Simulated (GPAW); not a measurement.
**PbO2 (Plattnerite): what the settings do to the optical spectrum**

Settings are changed, step by step, from a base run on PbO2 (Plattnerite).

Program: GPAW 26.7.0. Level of theory: DFT, PBE, plane-wave PAW (GPAW data sets), scalar-relativistic, RPA, optical limit. Results are calculated unless marked as measured.

Report form: the programs' logs are mostly left out.

### 1. The structure

Symmetry: P4_2/mnm, No. 136, tetragonal system. Conventional cell: a = 4.958 Å, b = 4.958 Å, c = 3.388 Å, α = 90.00°, β = 90.00°, γ = 90.00°. Pb has 6 O at 2.15 to 2.17 Å nearest. O has 3 Pb at 2.15 to 2.17 Å nearest. Farther neighbours and most contacts between anions are not listed.

### 2. Ground state

The self-consistent density comes first; it also tells whether there is a gap, which decides the occupations and the need for a Drude term.

This step: DFT, PBE, plane-wave PAW (GPAW data sets), scalar-relativistic, ground state (GPAW 26.7.0).

Input file gs.py:

```python
from ase import Atoms
from ase.dft.bandgap import bandgap
from gpaw import GPAW, PW, FermiDirac

atoms = Atoms(['Pb', 'Pb', 'O', 'O', 'O', 'O'],
              cell=[[4.957700000000, 0.000000000000, 0.000000000000],
                    [0.000000000000, 4.957700000000, 0.000000000000],
                    [0.000000000000, 0.000000000000, 3.387900000000]],
              scaled_positions=[[0.500000000000, 0.500000000000, 0.500000000000],
                                [0.000000000000, 0.000000000000, 0.000000000000],
                                [0.807200000000, 0.192800000000, 0.500000000000],
                                [0.692800000000, 0.692800000000, 0.000000000000],
                                [0.192800000000, 0.807200000000, 0.500000000000],
                                [0.307200000000, 0.307200000000, 0.000000000000]],
              pbc=[True, True, True])
atoms.calc = GPAW(mode=PW(400), xc='PBE', kpts={'size': (5, 5, 7), 'gamma': True},
                  occupations=FermiDirac(0.05), maxiter=150, txt='gs.txt')
print('energy (eV)', atoms.get_potential_energy())
print('Fermi level (eV)', atoms.calc.get_fermi_level())
print('valence electrons', atoms.calc.get_number_of_electrons())
print('gap (eV)', bandgap(atoms.calc, output=None)[0])
print('direct gap (eV)', bandgap(atoms.calc, direct=True, output=None)[0])
atoms.calc.write('gs.gpw')
```

Command:

```console
$ OMP_NUM_THREADS=1 python gs.py
```

The job ended after 28 s (1 thread of Intel Xeon Platinum 8375C at 2.90GHz (Ice Lake), shared host; peak memory 0.19 GiB).

Read-outs, printed or worked out from the files:

- energy: -25.84 eV
- Fermi energy: 5.333 eV
- electrons: 52

There are states at the Fermi level within the smearing, so the occupations stay smeared and the carriers get a Drude term.

### 3. Bands for the response

The response needs many more empty bands than the density does.

This step: DFT, PBE, plane-wave PAW (GPAW data sets), scalar-relativistic, bands at fixed density (GPAW 26.7.0).

Input file nscf.py:

```python
from ase.dft.bandgap import bandgap
from gpaw import GPAW, FermiDirac

calc = GPAW('gs.gpw').fixed_density(kpts={'size': (8, 8, 12), 'gamma': True}, nbands=61, convergence={'bands': 55},
                                    occupations=FermiDirac(0.05), txt='nscf.txt')
print('gap (eV)', bandgap(calc, output=None)[0])
print('direct gap (eV)', bandgap(calc, direct=True, output=None)[0])
print('top band over the Fermi level (eV)', min(calc.get_eigenvalues(kpt=k)[54] for k in range(len(calc.get_ibz_k_points()))) - calc.get_fermi_level())
calc.write('full.gpw', mode='all')
```

Command:

```console
$ OMP_NUM_THREADS=1 python nscf.py
```

Wall time 4.7 min (1 thread); peak memory 0.44 GiB.

### 4. Dielectric function, RPA

Transitions between filled and empty bands, summed over the zone, give the optical response, so mesh, band count and broadening shape it.

The induced potential is part of this response.

This step: DFT, PBE, plane-wave PAW (GPAW data sets), scalar-relativistic, RPA, optical limit (GPAW 26.7.0).

Input file df.py:

```python
from gpaw.response.df import DielectricFunction

df = DielectricFunction('full.gpw', frequencies={'type': 'nonlinear', 'domega0': 0.03, 'omega2': 8},
                        ecut=80,
                        eta=0.1,
                        nbands=55,
                        rate=0.1,
                        txt='df.txt')
for direction in ['x', 'z']:
    df.get_dielectric_function(xc='RPA', direction=direction, filename=f'df_{direction}.csv')
```

Command:

```console
$ OMP_NUM_THREADS=1 python df.py
```

Wall time 81 s (1 thread); peak memory 0.69 GiB.

The Im ε has structure finer than the step of the table below, so its rows give means over 0.5 eV, whole bins alone (the curve runs from 0.305 to 25.0 eV). Peaks (eV: height): E ∥ x 0.75: 4.12, 1.52: 4.07, 2.17: 3.05, 4.20: 6.40, 7.97: 4.69, 13.77: 2.67; E ∥ z 2.17: 4.40, 2.66: 4.49, 4.20: 4.99, 5.47: 5.50, 5.92: 4.44, 7.50: 10.0, 8.33: 6.17.

Sum at mesh points, not converged in k. Table of Im ε by photon energy; means over each step:

```tsv
photon energy (eV)	E ∥ x	E ∥ z
1.0	3.14	2.24
1.5	3.44	3.18
2.0	2.61	3.38
2.5	2.51	3.62
3.0	2.61	3.57
3.5	3.55	4.20
4.0	5.42	4.59
4.5	5.74	4.76
5.0	3.90	4.14
5.5	2.68	4.43
6.0	2.83	3.79
6.5	2.55	4.15
7.0	3.06	7.13
7.5	3.60	9.10
8.0	4.23	5.43
8.5	3.59	5.11
9.0	2.75	3.43
9.5	2.16	2.39
10.0	2.17	1.78
10.5	2.12	1.68
11.0	1.97	1.88
11.5	1.77	2.09
12.0	1.82	2.46
12.5	2.10	2.33
13.0	2.42	1.71
13.5	2.52	1.50
14.0	2.39	1.74
14.5	1.98	1.62
15.0	1.87	1.54
15.5	1.73	1.62
16.0	1.46	1.62
16.5	1.49	1.62
17.0	1.16	1.29
17.5	1.02	1.12
18.0	0.983	0.968
18.5	0.919	0.873
19.0	0.918	0.761
19.5	0.791	0.592
20.0	0.790	0.559
20.5	0.699	0.587
21.0	0.689	0.620
21.5	0.837	0.698
22.0	0.867	0.731
22.5	0.832	0.769
23.0	0.924	0.781
23.5	0.836	0.658
24.0	0.714	0.596
24.5	0.638	0.592
```

### 5. Carrier damping, 0.01 eV

The Drude term's damping is changed.

Edit df.py of step 4 so:

```diff
@@ -6,5 +6,5 @@
                         nbands=55,
-                        rate=0.1,
+                        rate=0.01,
                         txt='df.txt')
-for direction in ['x', 'z']:
+for direction in ['x']:
     df.get_dielectric_function(xc='RPA', direction=direction, filename=f'df_{direction}.csv')
```

Command:

```console
$ OMP_NUM_THREADS=1 python df.py
```

It took 74 s on 1 thread; peak memory 0.69 GiB.

The Im ε has structure finer than the step of the table below, so its rows give means over 0.5 eV, whole bins alone (the curve runs from 0.305 to 25.0 eV). Peaks (eV: height): base run 0.75: 4.12, 1.52: 4.07, 2.17: 3.05, 4.20: 6.40, 7.97: 4.69, 13.77: 2.67; carrier damping, 0.01 eV 0.78: 3.79, 1.56: 4.03, 2.17: 3.03, 4.20: 6.40, 7.97: 4.69, 13.77: 2.67.

The runs together. Im ε against photon energy; means over each step:

```tsv
photon energy (eV)	base run	carrier damping, 0.01 eV
1.0	3.14	2.97
1.5	3.44	3.40
2.0	2.61	2.59
2.5	2.51	2.50
3.0	2.61	2.61
3.5	3.55	3.54
4.0	5.42	5.41
4.5	5.74	5.74
5.0	3.90	3.90
5.5	2.68	2.68
6.0	2.83	2.83
6.5	2.55	2.55
7.0	3.06	3.06
7.5	3.60	3.60
8.0	4.23	4.23
8.5	3.59	3.59
9.0	2.75	2.75
9.5	2.16	2.16
10.0	2.17	2.17
10.5	2.12	2.12
11.0	1.97	1.96
11.5	1.77	1.77
12.0	1.82	1.82
12.5	2.10	2.10
13.0	2.42	2.42
13.5	2.52	2.52
14.0	2.39	2.39
14.5	1.98	1.98
15.0	1.87	1.87
15.5	1.73	1.73
16.0	1.46	1.46
16.5	1.49	1.49
17.0	1.16	1.16
17.5	1.02	1.02
18.0	0.983	0.983
18.5	0.919	0.919
19.0	0.918	0.918
19.5	0.791	0.791
20.0	0.790	0.790
20.5	0.699	0.699
21.0	0.689	0.689
21.5	0.837	0.837
22.0	0.867	0.867
22.5	0.832	0.832
23.0	0.924	0.924
23.5	0.836	0.836
24.0	0.714	0.714
24.5	0.638	0.638
```

### 6. Broadening, 0.3 eV

Only the lines' width or shape changes, not the transitions.

Edit df.py of step 5 so:

```diff
@@ -4,5 +4,5 @@
                         ecut=80,
-                        eta=0.1,
+                        eta=0.3,
                         nbands=55,
-                        rate=0.01,
+                        rate=0.1,
                         txt='df.txt')
```

Command:

```console
$ OMP_NUM_THREADS=1 python df.py
```

It took 89 s on 1 thread; peak memory 0.69 GiB.

The Im ε has structure finer than the step of the table below, so its rows give means over 1 eV, whole bins alone (the curve runs from 0.305 to 25.0 eV). Peaks (eV: height): base run 0.7: 4.12, 1.5: 4.07, 2.2: 3.05, 4.2: 6.40, 8.0: 4.69, 13.8: 2.67; broadening, 0.3 eV 4.3: 5.17, 7.9: 3.88, 13.7: 2.39.

The runs together. Im ε against photon energy; means over each step:

```tsv
photon energy (eV)	base run	broadening, 0.3 eV
1	3.12	2.70
2	2.85	2.68
3	2.70	2.82
4	5.23	4.60
5	4.00	3.86
6	2.70	2.79
7	2.95	3.01
8	4.07	3.67
9	2.79	2.77
10	2.16	2.19
11	1.94	1.97
12	1.84	1.90
13	2.40	2.28
14	2.36	2.24
15	1.85	1.83
16	1.52	1.52
17	1.19	1.22
18	0.977	1.00
19	0.891	0.899
20	0.773	0.790
21	0.717	0.750
22	0.854	0.840
23	0.885	0.855
24	0.721	0.730
```

### 7. ALDA kernel

ALDA on top of RPA lets exchange and correlation respond too.

This step: DFT, PBE, plane-wave PAW (GPAW data sets), scalar-relativistic, linear-response TDDFT with the ALDA kernel, optical limit (GPAW 26.7.0).

Input file df.py:

```python
from gpaw.response.df import DielectricFunction

df = DielectricFunction('full.gpw', frequencies={'type': 'nonlinear', 'domega0': 0.03, 'omega2': 8},
                        ecut=80,
                        eta=0.1,
                        nbands=55,
                        rate=0.1,
                        txt='df.txt')
for direction in ['x']:
    df.get_dielectric_function(xc='ALDA', direction=direction, filename=f'df_{direction}.csv')
```

Command:

```console
$ OMP_NUM_THREADS=1 python df.py
```

Wall time 92 s (1 thread); peak memory 1.8 GiB.

The Im ε has structure finer than the step of the table below, so its rows give means over 0.5 eV, whole bins alone (the curve runs from 0.305 to 25.0 eV). Peaks (eV: height): base run 0.75: 4.12, 1.52: 4.07, 2.17: 3.05, 4.20: 6.40, 7.97: 4.69, 13.77: 2.67; ALDA kernel 0.75: 4.21, 1.52: 4.18, 2.17: 3.13, 4.20: 6.51, 7.97: 4.68, 13.77: 2.72.

The runs together. Im ε against photon energy; means over each step:

```tsv
photon energy (eV)	base run	ALDA kernel
1.0	3.14	3.21
1.5	3.44	3.52
2.0	2.61	2.65
2.5	2.51	2.57
3.0	2.61	2.69
3.5	3.55	3.72
4.0	5.42	5.56
4.5	5.74	5.86
5.0	3.90	4.02
5.5	2.68	2.80
6.0	2.83	2.97
6.5	2.55	2.69
7.0	3.06	3.26
7.5	3.60	3.76
8.0	4.23	4.27
8.5	3.59	3.67
9.0	2.75	2.68
9.5	2.16	2.12
10.0	2.17	2.16
10.5	2.12	2.11
11.0	1.97	1.98
11.5	1.77	1.81
12.0	1.82	1.88
12.5	2.10	2.24
13.0	2.42	2.56
13.5	2.52	2.61
14.0	2.39	2.42
14.5	1.98	2.05
15.0	1.87	1.98
15.5	1.73	1.79
16.0	1.46	1.52
16.5	1.49	1.55
17.0	1.16	1.18
17.5	1.02	1.06
18.0	0.983	1.01
18.5	0.919	0.953
19.0	0.918	0.946
19.5	0.791	0.817
20.0	0.790	0.807
20.5	0.699	0.702
21.0	0.689	0.714
21.5	0.837	0.886
22.0	0.867	0.906
22.5	0.832	0.855
23.0	0.924	0.938
23.5	0.836	0.815
24.0	0.714	0.689
24.5	0.638	0.642
```

### 8. Results

What this shows: The carriers' damping of 0.1 eV is typed, not computed; it shapes the response at the lowest energies. Spin-orbit coupling is left out although heavy atoms are present. The curves end at 25 eV, about where the summed bands run out. In this version of GPAW the matrix elements of the optical limit are incomplete, which can lower ε − 1 by up to a tenth where first-row anions or d states rule, and shift it by more in d metals. GPAW's carrier term has the form −ωp²/(ω + i·rate)², which damps like twice the rate and fails at low energy, so the curves leave the lowest energies out. In the base run the sum runs over mesh points 0.16 Å⁻¹ apart with no interpolation, so peaks are partly noise of the mesh, and the Drude plasma energy, a sum over the Fermi surface, isn't converged.

[Machine, clock and banner lines and Python warnings are left out of the logs.]

[Logs are printed without paths, hosts, clocks, repeated set-up lines and the standing remarks that a program may print on its own settings, such as how far it seeks lower states.]

[Hosts, paths, dates, database ids (printed as entryN), source tags and the programs' standing remarks are cut or masked in the printed files.]
